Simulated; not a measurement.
# Charge state −3 of V_Al in AlN (F-43m), part 2 of 2

Wanted: the geometry of V_Al at charge −3 in AlN (F-43m), and the states that it brings. We take a cell of 54 host atoms with 1 Al taken out.

Plane-wave PAW DFT, r2SCAN; relaxation and single points of a defect supercell at fixed charge in a uniform background.

So far: The starting structure; Geometry, r2SCAN.

### 3. Levels and charges at this geometry

Level of this step: plane-wave PAW DFT, r2SCAN; single point of a charged defect supercell on the structure relaxed with r2SCAN; PAW set soft_1.

The relaxed structure is kept and the sampling changed to a 2×2×2 shifted mesh. This run also reports how far each state near the gap is spread.

The sampling is now a 2×2×2 shifted mesh.

qm3.point/input.yaml reads:

```yaml
crystal:
  checkpoint: "../qm3.relax.run"
  host: checkpoint
total_charge: -3
basis:
  ecutwfc: 500
  xc_grid: 2
hamiltonian:
  xc: r2scan
  pseudopotentials: { kind: paw, paw: { folder: soft_1 } }
kpoints:
  mp_grid: { grid: [2, 2, 2], shift: [0.5, 0.5, 0.5] }
scf:
  occupations: { method: fermi_dirac, width: 0.01 }
  max_iter: 100
output:
  forces: true
  eigenvalues: true
  charged_corrections:
    epsilon: 4.64
    static_epsilon: 8.51
    defect_position: [0.333333, 0.666667, 0.666667]
  eigenstates: { localisation: true }
  populations: true
checkpoint:
  read: "../qm3.relax.run"
  write: "../qm3.point.run"
  compress: false
  write_wavefunctions: false
  write_every: 100000
```

On the command line:

```sh
$ dft run input.yaml --threads 4 --pin off --max-ram 7536MiB --backend cpu --events-out ev --progress --plain --runs-dir out
```

Numbers of over 12 decimals in the logs are rounded to 6 here.

The program printed:

```text
[...]
Warning: at least one further symmetry operation maps every atom of the structure, as the run holds it, onto an atom to within 3.23e-5 (fractional), and is not used: no operation is sought that the atoms, as the run holds them, miss by more than 2.00e-5, [...]
crystal.checkpoint: the structure is that of <dir>, a `relax` run, at its step 6: its result, under r2scan at a charge of -3 e; 53 atoms read, 0 with a starting moment; crystal.structure_sha256 for this input is
[...]
Crystal: 53 atoms, lattice volume = 563.102 Å³
Basis set: ecut = 500 eV, 14331 PW (Γ), exchange–correlation on 144×144×144 points (8 copies of the dense FFT grid, shifted against one another)
Bands: 161, of which v1, the nominal top of the filled ones, is band 108 counted from 1 (107 counted from 0)
Symmetry: 1 space group operations
[...]
k-points: 4 of 8 (time reversal used)
[...]
Stability of the state it starts from, as read at its close in the unpolarized treatment: not read negative (Ritz values of 1 − χ₀K, real part plus size of imaginary part, from 0.97 to 1.3, by its mixing steps under no symmetry)
[...]
SCF iter   7: F=-24494.309938 eV  HF=-24494.309938 eV  |F-HF|=1.42e-10  |Δ(HF+E_count)|=   1.77e-9  Δρ=1.32e-6  dr2=1.19e-8  dr2_τ=9.24e-10  ethr=4.63e-11  ⟨swp⟩=16.2  Hψ=3726  notcnv=0
SCF 1 converged in 7 iterations: F = -24494.309938 eV  dr2 = 1.19e-8
[...]
SCF converged after 7 iterations
Free energy (F): -24494.309938 eV
[...]
Internal energy: -24494.309938 eV  (E = F + TS)
E sigma→0 (E₀):  -24494.309938 eV
Fermi energy:    9.407128 eV
[...]
--- Forces (eV/Å), atoms counted from 1 ---
  atom   1  Al     0.03875041     0.04612068     0.04561495
  atom   2  N     -0.04875264    -0.03524749    -0.03568418
  [... 2 atoms left out ...]
  atom   5  Al     0.04047854     0.02392342     0.06465410
  [... 12 atoms left out ...]
  atom  18  N     -0.12363234     0.05766523     0.05826006
  [... 2 atoms left out ...]
  atom  21  Al     0.06427610     0.02468063     0.03997514
  [... 1 atom left out ...]
  atom  23  Al     0.04033571     0.00792593     0.03951679
  [... 6 atoms left out ...]
  atom  30  N      0.05826168    -0.12415321     0.05734296
  atom  31  Al     0.03949298     0.03943320     0.00790011
  [... 2 atoms left out ...]
  atom  34  N      0.05728322     0.05764057    -0.12421770
  atom  35  N     -0.11845295    -0.11827566    -0.11793344
  [... 14 atoms left out ...]
  atom  50  Al     0.02497761     0.06462834     0.04086853
  [... 1 atom left out ...]
  atom  52  Al     0.00720668     0.04050781     0.04072421
  [... 1 atom left out ...]
  max |Σ_I F_I| component: 1.27e-2 eV/Å
--- Charged-cell corrections in eV (Makov–Payne, q = -3.000 e, ε = 4.640 of the electrons, 8.510 with the ions) ---
[...]
E_corr1          = +4.884539  (monopole, q²α_M/2εL)
  F Makov-Payne    = n/a  (the rows are of the electrons' constant alone; dft place-levels tells what screens the charge)
[...]
--- Band table (eV) ---
[...]
[... further k-points left out ...]
--- Löwdin populations: 53 sites ---
  site symbol       q [e]
     0     Al      1.9204
     1      N      6.0660
  [... 2 atoms left out ...]
     4     Al      1.9239
  [... 12 atoms left out ...]
    17      N      6.1142
  [... 2 atoms left out ...]
    20     Al      1.9239
  [... 1 atom left out ...]
    22     Al      1.9228
  [... 6 atoms left out ...]
    29      N      6.1142
    30     Al      1.9228
  [... 2 atoms left out ...]
    33      N      6.1142
    34      N      6.1158
  [... 14 atoms left out ...]
    49     Al      1.9239
  [... 1 atom left out ...]
    51     Al      1.9228
  [... 1 atom left out ...]
  spilling = 0.008691 (of n_electrons = 216.000000)
```

Run time: 39 s. Hardware: 4 threads of Arm Neoverse V2, shared host; peak memory 2.4 GiB; 2.5 min of CPU time.

Reading the cycles: dr2 is the Hartree energy of the density residual (eV), the measure of convergence; HF is the Harris–Foulkes estimate of the energy, which meets the free energy F at convergence.

Under r2SCAN at a 2×2×2 shifted mesh the largest force component on this structure is 0.12 eV/Å, so it isn't at rest in these settings.

States next to the filling edge at the first k-point, on the run's own zero (eigenstates.tsv). The participation number counts the atoms that a state is spread over, of 53; bands count from 0.

| spin | band | energy (eV) | occupation | participation | largest share on | share |
| --- | --- | --- | --- | --- | --- | --- |
| both | 102 | 6.272 | 2.00 | 7.8 | N18 | 0.18 |
| both | 103 | 6.279 | 2.00 | 13.3 | N35 | 0.22 |
| both | 104 | 6.279 | 2.00 | 13.3 | N35 | 0.22 |
| both | 105 | 7.818 | 2.00 | 3.0 | N35 | 0.56 |
| both | 106 | 8.065 | 2.00 | 3.8 | N18 | 0.46 |
| both | 107 | 8.065 | 2.00 | 3.8 | N34 | 0.42 |
| both | 108 | 11.400 | 0.00 | 45.2 | Al36 | 0.04 |
| both | 109 | 11.502 | 0.00 | 46.5 | Al42 | 0.03 |
| both | 110 | 11.502 | 0.00 | 46.5 | Al1 | 0.03 |
| both | 111 | 11.669 | 0.00 | 49.1 | N2 | 0.03 |
| both | 112 | 12.226 | 0.00 | 42.3 | Al19 | 0.04 |

Under r2SCAN at the first k-point of a 2×2×2 shifted mesh, the highest filled state is spread over 4 of 53 atoms, and the lowest empty one, 3.34 eV above it, is spread over 45 of 53 atoms.

Löwdin populations of the atoms near the centre, and their excess over far atoms of the same element, which can also hold differences between inequivalent host sites (the log counts sites from 0):

| atom | distance from the centre (Å) | electrons | excess |
| --- | --- | --- | --- |
| N34 | 2.07 | 6.114 | 0.041 |
| N35 | 2.07 | 6.116 | 0.043 |
| N18 | 2.07 | 6.114 | 0.041 |
| N30 | 2.08 | 6.114 | 0.041 |
| Al52 | 3.04 | 1.923 | 0.001 |
| Al23 | 3.04 | 1.923 | 0.001 |
| Al31 | 3.04 | 1.923 | 0.001 |
| Al21 | 3.04 | 1.924 | 0.002 |

From the caveats of place-levels on the r2SCAN run of this state at a 2×2×2 shifted mesh, each cut to its opening words:

- charge −3: it parts from the run that its charge is read beside by 3 carriers, of which the mean alone is read, by its potential at epsilon 4.64, taken for that of held [...]
- charge −3: its alignment with the host at atomic sites is doubtful: the mean over the far sites moves by +0.4327 eV from their farther parts to their nearer, more than [...]

### 4. Results

```yaml
charge: −3
total_moment: none, the run has no spin polarisation
energy_gained_in_the_first_finished_relaxation_of_this_state_as_set_up: 3.81 eV, from the randomly displaced start
largest_displacement_from_the_ideal_sites: 0.19 Å
atoms_nearest_to_the_centre: N 2.07, N 2.07, N 2.07, N 2.08, Al 3.04, Al 3.04, Al 3.04, Al 3.04, Al 3.04, Al 3.05, Al 3.05, Al 3.05, Al 3.05, Al 3.05 Å
correction_by_place_levels_image_charge_and_alignment_r2scan: 3.50 eV
highest_filled_state_at_the_first_k_point: spread over 4 of 53 atoms
lowest_empty_state_at_the_first_k_point: 3.34 eV above it, spread over 45 of 53 atoms
```

At charge −3 the cell relaxes by 3.81 eV from its start (a figure that depends in part on that start) in its first finished relaxation; after the last one (r2SCAN) atoms stand up to 0.19 Å from the ideal sites; at the first k-point the highest filled state is spread over 4 of 53 atoms and the lowest empty one lies 3.34 eV above it. place-levels (r2SCAN) holds charge −3 at 0 μB, and puts (−2/−3) at 3.01 eV above the valence top, with a gap of 3.92 eV. The energy fell by 3.808 eV from the randomly displaced start; against the sites as typed, N35 ends farthest off, by 0.19 Å, once the mean shift is taken out. Against a neutral run at the same places, place-levels reads the difference in charge as narrow (1.23 Å where it is widest against the cell, wide from 1.31 Å); the carrier so read can be that of either run. Keep in mind: r2SCAN makes the gap too small and tends to spread out bound carriers; force components of up to 0.12 eV/Å remain in a run at the final settings.

[Logs are printed without paths, hosts, clocks, repeated set-up lines and the standing remarks that a program may print on its own settings, such as how far it seeks lower states.]

[Hosts, paths, dates, database ids (printed as entryN), source tags and the programs' standing remarks are cut or masked in the printed files.]

[A defect's name tells the site on which it was built; relaxed atoms can leave that site.]

[For some hosts the program warned that the k-mesh of the response run may be too coarse for force constants and the static dielectric constant; such warnings are not shown here.]
